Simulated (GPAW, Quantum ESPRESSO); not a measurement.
## Cl K-edge XANES of LiCl (Fm-3m)

Do two independent programs agree on the Cl K edge of LiCl (Fm-3m)? The same cell and functional are run with XSpectra and with GPAW.

Main program and level: Quantum ESPRESSO 7.5; core-hole supercells, plane-wave PAW PBE (first program; GPAW 26.7.0 follows as the second).

An experiment to compare with: “Metal-Induced Gap States at Well Defined Alkali-Halide/Metal Interfaces” (2003, arxiv:cond-mat/0304006). Chlorine K-edge X-ray absorption was measured on epitaxial LiCl films of controlled thickness on Cu(001) and Ag(001) to find electronic states specific to the insulator/metal interface. Photoemission and Auger spectra were used to rule out interfacial chemical bonding, and the thickness dependence of the pre-peak gave the decay length of the gap states. It reports Cl K-edge features by Cl K-edge NEXAFS on bulk LiCl reference; the values are set beside the results at the end.

The database entry behind the starting cell differs from later determinations by our own check (0.1 to 0.3 % short, probably kX units), so it need not match the best structure at ambient conditions.

## (1) The structure

It takes space group Fm-3m (No. 225, cubic). Conventional cell: a = 5.130 Å, b = 5.130 Å, c = 5.130 Å, α = 90.00°, β = 90.00°, γ = 90.00°. Nearest to Cl lie 6 Li at 2.56 Å. Li has 6 Cl at 2.56 Å nearest. Farther neighbours and most contacts between anions are not listed.

## (2) Ground state of the crystal (Quantum ESPRESSO)

A plain self-consistent run shows whether there is a gap, which decides the set-up of the core-hole run.

File scf.in:

```
&control
   calculation='scf', prefix='x', pseudo_dir='../pp', outdir='tmp', tprnfor=.true.
/
&system
   ibrav=0, nat=2, ntyp=2, nbnd=9
   ecutwfc=51, ecutrho=360
   occupations='smearing', smearing='mv', degauss=0.015
/
&electrons
   conv_thr=2.0e-08, electron_maxstep=120
   mixing_beta=0.5
/
ATOMIC_SPECIES
Cl3 1.0 Cl.pbe-nl-kjpaw.UPF
Li 1.0 Li.pbe-sl-kjpaw.UPF
CELL_PARAMETERS angstrom
  0.00000000 2.56477000 2.56477000
  2.56477000 0.00000000 2.56477000
  2.56477000 2.56477000 0.00000000
ATOMIC_POSITIONS crystal
Cl3  0.50000000 0.50000000 0.50000000
Li   0.00000000 0.00000000 0.00000000
K_POINTS automatic
9 9 9 0 0 0
```

File Cl.pbe-nl-kjpaw.ld1.in:

```
&input
   title='Cl', zed=17., rel=1, iswitch=3, dft='PBE',
   config='[Ne] 3s2 3p5 3d-1'
/
&inputp
   file_pseudopw='Cl.pbe-nl-kjpaw.UPF', author='',
   lpaw=.true.,
   pseudotype=3,
   lloc=2,
   which_augfun='PSQ',
   rmatch_augfun_nc=.true.,
   nlcc=.true.,
   new_core_ps=.true.,
   rcore=1.3,
   tm=.true.,
   lgipaw_reconstruction=.true., use_paw_as_gipaw=.true.
/
5
3S  1  0  2.00  0.00  1.20  1.30  0.0
3S  1  0  0.00  6.20  1.20  1.30  0.0
3P  2  1  5.00  0.00  1.30  1.60  0.0
3P  2  1  0.00  3.20  1.30  1.60  0.0
3D  3  2  0.00  1.50  1.10  1.10  0.0
```

File Li.pbe-sl-kjpaw.ld1.in:

```
&input
   title='Li', zed=3., rel=1, iswitch=3, dft='PBE',
   config='[He] 2s1 2p0'
/
&inputp
   file_pseudopw='Li.pbe-sl-kjpaw.UPF', author='',
   lpaw=.true.,
   pseudotype=3,
   lloc=-1,
   rcloc=1.0,
   which_augfun='PSQ',
   rmatch_augfun_nc=.true.,
   tm=.true.,
   lgipaw_reconstruction=.true., use_paw_as_gipaw=.true.
/
4
1S  1  0  2.00  0.00  0.80  1.55  0.0
2S  2  0  1.00  0.00  0.80  1.55  0.0
2P  2  1  0.00  0.00  0.85  2.00  0.0
2P  2  1  0.00  1.00  0.85  2.00  0.0
```

Run with:

```
OMP_NUM_THREADS=1 mpirun --oversubscribe --bind-to none -np 4 pw.x -nk 4 -in scf.in > scf.out
```

The program printed:

```text
     [... banner and references ...]
using ibrav=0 with symmetry is DISCOURAGED, use correct ibrav instead

     G-vector sticks info
     --------------------

     Using Slab Decomposition

     bravais-lattice index     =            0
     lattice parameter (alat)  =       6.8543  a.u.
     unit-cell volume          =     227.7046 (a.u.)^3
     number of atoms/cell      =            2
     number of atomic types    =            2
     number of electrons       =        10.00
     number of Kohn-Sham states=            9
     kinetic-energy cutoff     =      51.0000  Ry
     charge density cutoff     =     360.0000  Ry
     scf convergence threshold =      2.0E-08
     mixing beta               =       0.5000
     number of iterations used =            8  plain     mixing
     Exchange-correlation= SLA  PW   PBX  PBC
                           (   1   4   3   4   0   0   0)

     celldm(1)=   6.854287  celldm(2)=   0.000000  celldm(3)=   0.000000
     celldm(4)=   0.000000  celldm(5)=   0.000000  celldm(6)=   0.000000

     crystal axes: (cart. coord. in units of alat)
               a(1) = (   0.000000   0.707107   0.707107 )
               a(2) = (   0.707107   0.000000   0.707107 )
               a(3) = (   0.707107   0.707107   0.000000 )

     reciprocal axes: (cart. coord. in units 2 pi/alat)
               b(1) = ( -0.707107  0.707107  0.707107 )
               b(2) = (  0.707107 -0.707107  0.707107 )
               b(3) = (  0.707107  0.707107 -0.707107 )

     PseudoPot. #1 for Cl:     Pseudo is Projector augmented-wave + core cor, Zval =  7.0

     PseudoPot. #2 for Li:     Pseudo is Projector augmented-wave, Zval =  3.0

     atomic species   valence    mass     pseudopotential
     Cl3               7.00     1.00000     Cl( 1.00)
     Li                3.00     1.00000     Li( 1.00)

     48 Sym. Ops., with inversion, found

   Cartesian axes

     site n.     atom                  positions (alat units)
         1        Cl3    tau(   1) = (   0.7071068   0.7071068   0.7071068  )
         2        Li     tau(   2) = (   0.0000000   0.0000000   0.0000000  )

     number of k points=    35  Marzari-Vanderbilt smearing, width (Ry)=  0.0150
                       cart. coord. in units 2pi/alat
        k(    1) = (   0.0000000   0.0000000   0.0000000), wk =   0.0027435
        k(    2) = (   0.0785674   0.0785674  -0.0785674), wk =   0.0219479
        k(    3) = (   0.1571348   0.1571348  -0.1571348), wk =   0.0219479
        k(    4) = (   0.2357023   0.2357023  -0.2357023), wk =   0.0219479
        k(    5) = (   0.3142697   0.3142697  -0.3142697), wk =   0.0219479
[...]
k(   33) = (  -0.0785674  -0.5499719   0.7071068), wk =   0.0658436
        k(   34) = (  -0.0000000  -0.4714045   0.6285394), wk =   0.0658436
        k(   35) = (  -0.0785674  -0.3928371   0.7071068), wk =   0.0658436

     Dense  grid:    26301 G-vectors     FFT dimensions: (  45,  45,  45)

     Smooth grid:    11191 G-vectors     FFT dimensions: (  32,  32,  32)

     Initial potential from superposition of free atoms

     starting charge       9.9954, renormalised to      10.0000
     Starting wfcs are    9 randomized atomic wfcs
     Checking if some PAW data can be deallocated...

     per-process dynamical memory:    24.3 Mb

     Self-consistent Calculation

     iteration #  1     ecut=    51.00 Ry     beta= 0.50
     Davidson diagonalization with overlap
     ethr =  1.00E-02,  avg # of iterations =  4.6

     Threshold (ethr) on eigenvalues was too large:
     Diagonalizing with lowered threshold

     Davidson diagonalization with overlap
     ethr =  2.13E-04,  avg # of iterations =  3.0

     total energy              =     -94.63927346 Ry
     estimated scf accuracy    <       0.02123241 Ry

     iteration #  2     ecut=    51.00 Ry     beta= 0.50
     Davidson diagonalization with overlap
     ethr =  2.12E-04,  avg # of iterations =  2.0

     total energy              =     -94.64335904 Ry
     estimated scf accuracy    <       0.00114245 Ry

     iteration #  3     ecut=    51.00 Ry     beta= 0.50
     Davidson diagonalization with overlap
     ethr =  1.14E-05,  avg # of iterations =  3.8

     total energy              =     -94.64367573 Ry
     estimated scf accuracy    <       0.00027053 Ry

     iteration #  4     ecut=    51.00 Ry     beta= 0.50
     Davidson diagonalization with overlap
     ethr =  2.71E-06,  avg # of iterations =  2.6

     total energy              =     -94.64371599 Ry
     estimated scf accuracy    <       0.00000274 Ry

     iteration #  5     ecut=    51.00 Ry     beta= 0.50
     Davidson diagonalization with overlap
     ethr =  2.74E-08,  avg # of iterations =  4.4

     total energy              =     -94.64372014 Ry
     estimated scf accuracy    <       0.00000060 Ry

     iteration #  6     ecut=    51.00 Ry     beta= 0.50
     Davidson diagonalization with overlap
     ethr =  6.01E-09,  avg # of iterations =  2.2

     total energy              =     -94.64372025 Ry
     estimated scf accuracy    <       0.00000002 Ry

     iteration #  7     ecut=    51.00 Ry     beta= 0.50
     Davidson diagonalization with overlap
     ethr =  2.25E-10,  avg # of iterations =  3.3

     End of self-consistent calculation

          k = 0.0000 0.0000 0.0000 (  1411 PWs)   bands (ev):

   -41.8654 -11.7555   1.6418   1.6418   1.6418   7.9742  13.5314  13.5314
    13.5314

          k = 0.0786 0.0786-0.0786 (  1411 PWs)   bands (ev):

   -41.8651 -11.6953   1.2160   1.6090   1.6090   8.3560  12.8723  13.5051
    13.5051

          k = 0.1571 0.1571-0.1571 (  1396 PWs)   bands (ev):

   -41.8643 -11.5362   0.3017   1.5295   1.5295   8.8480  12.4965  12.5745
    12.5745

          k = 0.2357 0.2357-0.2357 (  1411 PWs)   bands (ev):

   -41.8634 -11.3418  -0.5789   1.4450   1.4450   8.7073  11.6688  11.6688
    13.3488

          k = 0.3143 0.3143-0.3143 (  1401 PWs)   bands (ev):

   -41.8628 -11.2058  -1.1015   1.3930   1.3930   8.4442  11.1927  11.1927
    14.4307

          k = 0.1571 0.0000-0.0000 (  1411 PWs)   bands (ev):

[...]
k =-0.2357-0.3928 0.3928 (  1405 PWs)   bands (ev):

[...]
k =-0.1571-0.3143 0.3143 (  1407 PWs)   bands (ev):

[...]
k =-0.0786-0.2357 0.2357 (  1392 PWs)   bands (ev):

[...]
k =-0.0000-0.1571 0.1571 (  1396 PWs)   bands (ev):

[...]
k =-0.1571-0.4714 0.4714 (  1406 PWs)   bands (ev):

[...]
k = 0.3143 0.1571-0.0000 (  1393 PWs)   bands (ev):

[...]
k = 0.3928 0.2357-0.0786 (  1403 PWs)   bands (ev):

[...]
k = 0.4714 0.1571-0.0000 (  1399 PWs)   bands (ev):

[...]
k = 0.0000-0.3143 0.4714 (  1395 PWs)   bands (ev):

[...]
k =-0.0786-0.5500 0.7071 (  1395 PWs)   bands (ev):

   -41.8619 -10.9717  -1.0220   0.3028   0.6009   9.9506  10.5143  13.1126
    14.2724

          k =-0.0000-0.4714 0.6285 (  1404 PWs)   bands (ev):

   -41.8619 -10.9563  -0.8442  -0.0904   0.6645  10.1301  11.3547  12.9931
    13.0099

          k =-0.0786-0.3928 0.7071 (  1406 PWs)   bands (ev):

   -41.8619 -10.9678  -0.6233  -0.2849   0.6532  11.0159  11.4936  11.7290
    12.8647

     the Fermi energy is     6.1047 ev

!    total energy              =     -94.64372026 Ry
     total all-electron energy =      -938.312289 Ry
     estimated scf accuracy    <          2.3E-09 Ry
     smearing contrib. (-TS)   =      -0.00000000 Ry
     internal energy E=F+TS    =     -94.64372026 Ry

     The total energy is F=E-TS. E is the sum of the following terms:
     one-electron contribution =     -10.67947783 Ry
     hartree contribution      =       8.10405927 Ry
     xc contribution           =     -10.58121694 Ry
     ewald contribution        =     -32.15486348 Ry
     one-center paw contrib.   =     -49.33222129 Ry

     convergence has been achieved in   7 iterations

     Forces acting on atoms (cartesian axes, Ry/au):

     atom    1 type  1   force =     0.00000000    0.00000000   -0.00000000
     atom    2 type  2   force =    -0.00000000    0.00000000    0.00000000

     Total force =     0.000000     Total SCF correction =     0.000000

     XML data file, charge density, pseudopotentials, collected wavefunctions

=------------------------------------------------------------------------------=
   JOB DONE.
=------------------------------------------------------------------------------=
```

Run time: 2.4 s. Hardware: 4 MPI ranks of Intel Xeon 6975P-C (Granite Rapids), shared host; peak memory 0.07 GiB.

Absorbing atoms carry a label of their own (element plus a letter or digit), as the spectrum program needs them as separate species.

The mesh shows a gap of 6.33 eV, so the hole is first treated in a charged cell, without the excited electron.

## (3) Spectrum without a core hole, Cl atom 1 (Quantum ESPRESSO)

This cheap baseline ignores the attraction of the hole: it shows the absorber's empty states as they are in the ground state.

The absorber has 6 Li at 2.56 Å (octahedral, site symmetry m-3m).

File xspectra.in:

```
&input_xspectra
   calculation='xanes_dipole', edge='K'
   prefix='x', outdir='tmp', xiabs=1, xe0=4.808
   xonly_plot=.false., x_save_file='xanes.sav'
   xniter=3000, xcheck_conv=20, xerror=0.005
   xcoordcrys=.false., xepsilon(1)=1, xepsilon(2)=0, xepsilon(3)=0
/
&plot
   xnepoint=413, xemin=-10, xemax=45, terminator=.true., cut_occ_states=.true.
   xgamma=0.4
/
&pseudos
   filecore='../Cl.wfc'
/
&cut_occ
   cut_desmooth=0.1, cut_stepl=0.05, cut_stepu=0.05, cut_ierror=1e-5
/
8 8 8 0 0 0
```

Run with:

```
OMP_NUM_THREADS=1 mpirun --oversubscribe --bind-to none -np 4 xspectra.x -nk 4 -in xspectra.in > xspectra.out
```

The program printed:

```text
     [... banner and references ...]
Reading input_file

     calculation: xanes_dipole

     xepsilon  [cartesian coordinates]:   1.000000   0.000000   0.000000

     xonly_plot: FALSE
        => complete calculation: Lanczos + spectrum plot

     filecore (core-wavefunction file): ../Cl.wfc

     main plot parameters:
        cut_occ_states: TRUE
        gamma_mode:  constant
        -> using xgamma [eV]:  0.40
        xemin [eV]: -10.00
        xemax [eV]:  45.00
        xnepoint:  413
        xe0 [eV]:   4.808000 (energy zero read in input file)

[...]
Results of STEP 1 successfully written in x_save_file
     x_save_file name:
     ->  xanes.sav
     x_save_file version:  2

     ... End STEP 1 ...

     ... Begin STEP 2 ...

     The spectrum is calculated using the following parameters:
        xe0 [eV]:    4.8080
        the occupied states are elimintate from the spectrum
        xemin [eV]: -10.00
        xemax [eV]:  45.00
        xnepoint:  413
        constant broadening parameter [eV]:    0.400
        Core level energy [eV]:  -2822.
         (from electron binding energy of neutral atoms in X-ray data booklet)

     Cross-section successfully written in xanes.dat

     ... End STEP 2 ...

                                END JOB XSpectra
```

The job ended after 10 s (4 MPI ranks; peak memory 0.09 GiB; 39 s of CPU time).

The Cl K spectrum, Cl atom 1, no core hole (energy from the lowest empty level; intensity scaled to a mean of 1 over the first 20 eV; the points at xe0, where the cut of filled states can leave a spike, are interpolated):

| E (eV) | intensity |
| --- | --- |
| -2.0 | 0.05 |
| -1.5 | 0.06 |
| -1.0 | 0.07 |
| -0.5 | 0.09 |
| 0.0 | 0.13 |
| 0.5 | 0.23 |
| 1.0 | 0.43 |
| 1.5 | 0.60 |
| 2.0 | 0.83 |
| 2.5 | 0.86 |
| 3.0 | 1.12 |
| 3.5 | 1.81 |
| 4.0 | 2.25 |
| 4.5 | 2.22 |
| 5.0 | 2.79 |
| 5.5 | 2.60 |
| 6.0 | 1.92 |
| 6.5 | 1.19 |
| 7.0 | 0.95 |
| 7.5 | 1.01 |
| 8.0 | 1.09 |
| 8.5 | 0.82 |
| 9.0 | 0.59 |
| 9.5 | 0.56 |
| 10.0 | 0.52 |
| 10.5 | 0.45 |
| 11.0 | 0.42 |
| 11.5 | 0.51 |
| 12.0 | 0.64 |
| 12.5 | 0.73 |
| 13.0 | 0.62 |
| 13.5 | 0.84 |
| 14.0 | 0.86 |
| 14.5 | 0.85 |
| 15.0 | 0.92 |
| 15.5 | 1.05 |
| 16.0 | 1.23 |
| 16.5 | 1.13 |
| 17.0 | 0.93 |
| 17.5 | 0.83 |
| 18.0 | 0.80 |
| 18.5 | 0.67 |
| 19.0 | 0.96 |
| 19.5 | 0.83 |
| 20.0 | 0.71 |
| 20.5 | 0.77 |
| 21.0 | 0.72 |
| 21.5 | 0.80 |
| 22.0 | 0.97 |
| 22.5 | 1.26 |
| 23.0 | 1.28 |
| 23.5 | 1.12 |
| 24.0 | 0.88 |
| 24.5 | 0.83 |
| 25.0 | 0.90 |
| 25.5 | 0.78 |
| 26.0 | 0.77 |
| 26.5 | 0.77 |
| 27.0 | 0.88 |
| 27.5 | 0.92 |
| 28.0 | 1.11 |
| 28.5 | 0.90 |
| 29.0 | 0.96 |
| 29.5 | 1.15 |
| 30.0 | 1.12 |
| 30.5 | 1.25 |
| 31.0 | 1.03 |
| 31.5 | 1.09 |
| 32.0 | 1.21 |

Main maxima below 24 eV (height): 4.1 eV (2.28), 5.1 eV (2.89), 7.8 eV (1.11), 16.2 eV (1.24), 19.1 eV (1.03) and 22.7 eV (1.32). A K edge sees empty p states on the absorber.

## (4) Another broadening

The final state's lifetime shortens with energy, so measured features broaden above the edge; the saved Lanczos coefficients are redrawn with a width that grows.

File xspectra_plot.in:

```
&input_xspectra
   calculation='xanes_dipole', edge='K'
   prefix='x', outdir='tmp', xiabs=1, xe0=4.808
   xonly_plot=.true., x_save_file='xanes.sav'
   xniter=3000, xcheck_conv=20, xerror=0.005
   xcoordcrys=.false., xepsilon(1)=1, xepsilon(2)=0, xepsilon(3)=0
/
&plot
   xnepoint=413, xemin=-10, xemax=45, terminator=.true., cut_occ_states=.true.
   gamma_mode='variable', gamma_energy(1)=4, gamma_energy(2)=25, gamma_value(1)=0.32, gamma_value(2)=2.5
/
&pseudos
   filecore='../Cl.wfc'
/
&cut_occ
   cut_desmooth=0.1, cut_stepl=0.05, cut_stepu=0.05, cut_ierror=1e-5
/
8 8 8 0 0 0
```

Run with:

```
OMP_NUM_THREADS=1 xspectra.x -in xspectra_plot.in > xspectra_plot.out
```

The program printed:

```text
     [... banner and references ...]
Reading input_file
     -------------------------------------------------------------------------

     calculation: xanes_dipole

     xonly_plot: TRUE
        => only the spectrum plot

     main plot parameters:
        cut_occ_states: TRUE
        gamma_mode:  variable
        -> first, constant up to point ( 4.00, 0.32) [eV]
        -> then, linear up to point (25.00, 2.50) [eV]
        -> finally, constant up to xemax
        xemin [eV]: -10.00
        xemax [eV]:  45.00
        xnepoint:  413
[...]
xemin [eV]: -10.00
        xemax [eV]:  45.00
        xnepoint:  413
        energy-dependent broadening parameter:
         -> first, constant up to point ( 4.00, 0.32) [eV]
         -> then, linear up to point (25.00, 2.50) [eV]
         -> finally, constant up to xemax
        Core level energy [eV]:  -2822.
         (from electron binding energy of neutral atoms in X-ray data booklet)

     Cross-section successfully written in xanes.dat

     -------------------------------------------------------------------------
                                END JOB XSpectra
     -------------------------------------------------------------------------
[key lines of the parts left out:]
Fermi level [eV]:   1.6418
```

It took 3.8 s on 1 MPI rank; peak memory 0.06 GiB.

With a Lorentzian half width 0.32 eV up to 4 eV, rising linearly to 2.5 eV at 25 eV (counted from xe0, 3.2 eV below the zero used here), the maxima are 5.1 eV (2.33) and 16.1 eV (0.93).

## (5) Reference energy of the supercell (Quantum ESPRESSO)

The photon energy needs a difference of total energies, so the cell and mesh of the coming hole run are first run without a hole.

File scf.in:

```
&control
   calculation='scf', prefix='x', pseudo_dir='../pp', outdir='tmp', tprnfor=.true.
/
&system
   ibrav=0, nat=12, ntyp=2, nbnd=34
   ecutwfc=51, ecutrho=360
   occupations='fixed'
/
&electrons
   conv_thr=1.2e-07, electron_maxstep=120
   mixing_beta=0.5
/
ATOMIC_SPECIES
Cl 1.0 Cl.pbe-nl-kjpaw.UPF
Li 1.0 Li.pbe-sl-kjpaw.UPF
CELL_PARAMETERS angstrom
  2.56477000 5.12954000 2.56477000
  5.12954000 -2.56477000 -2.56477000
  -2.56477000 5.12954000 -2.56477000
ATOMIC_POSITIONS crystal
Cl   0.75000000 0.00000000 0.75000000
Cl   0.25000000 0.33333333 0.91666667
Cl   0.75000000 0.66666667 0.08333333
Cl   0.75000000 0.33333333 0.41666667
Cl   0.25000000 0.66666667 0.58333333
Cl   0.25000000 0.00000000 0.25000000
Li   0.00000000 0.00000000 0.00000000
Li   0.50000000 0.33333333 0.16666667
Li   0.00000000 0.66666667 0.33333333
Li   0.00000000 0.33333333 0.66666667
Li   0.50000000 0.66666667 0.83333333
Li   0.50000000 0.00000000 0.50000000
K_POINTS automatic
3 4 4 0 0 0
```

Run with:

```
OMP_NUM_THREADS=1 mpirun --oversubscribe --bind-to none -np 4 pw.x -nk 4 -in scf.in > scf.out
```

The program printed:

```text
     [... banner and references ...]
[banner, memory and clock lines left out]
Found identity + ( -0.5000  0.3333  0.1667) symmetry
     This is a supercell, fractional translations are disabled
     using ibrav=0 with symmetry is DISCOURAGED, use correct ibrav instead

     G-vector sticks info

     bravais-lattice index     =            0
     lattice parameter (alat)  =      11.8720  a.u.
     unit-cell volume          =    1366.2278 (a.u.)^3
     number of atoms/cell      =           12
[...]
atom    2 type  1   force =     0.00000045    0.00000029    0.00000246
     atom    3 type  1   force =    -0.00000045   -0.00000029   -0.00000246
[...]
atom   11 type  2   force =     0.00000034   -0.00000000   -0.00000034
     atom   12 type  2   force =     0.00000000    0.00000000    0.00000000

     Total force =     0.000007     Total SCF correction =     0.000017
     SCF correction compared to forces is large: reduce conv_thr to get better values

     XML data file, charge density, pseudopotentials, collected wavefunctions
[key lines of the parts left out:]
!    total energy              =    -567.86230957 Ry
convergence has been achieved in   7 iterations
```

The job ended after 17 s (4 MPI ranks; peak memory 0.2 GiB).

Reference energy: -76598.334 eV with the cores included.

(Continued in part 2 of 5.)

[Banner, clock and machine lines of the logs are left out without a mark of their own.]

[Logs are printed without paths, hosts, clocks, repeated set-up lines and the standing remarks that a program may print on its own settings, such as how far it seeks lower states.]

[Hosts, paths, dates, database ids (printed as entryN), source tags and the programs' standing remarks are cut or masked in the printed files.]

[Lists of maxima count a maximum above −3 eV only where it reaches 4 % of the highest in the window and stands out from its surroundings by 2 % of it (1.5 % where it reaches 55 %); shoulders and weaker maxima are passed over, and of the rest the first, up to two pre-edge ones and the few strongest are named.]
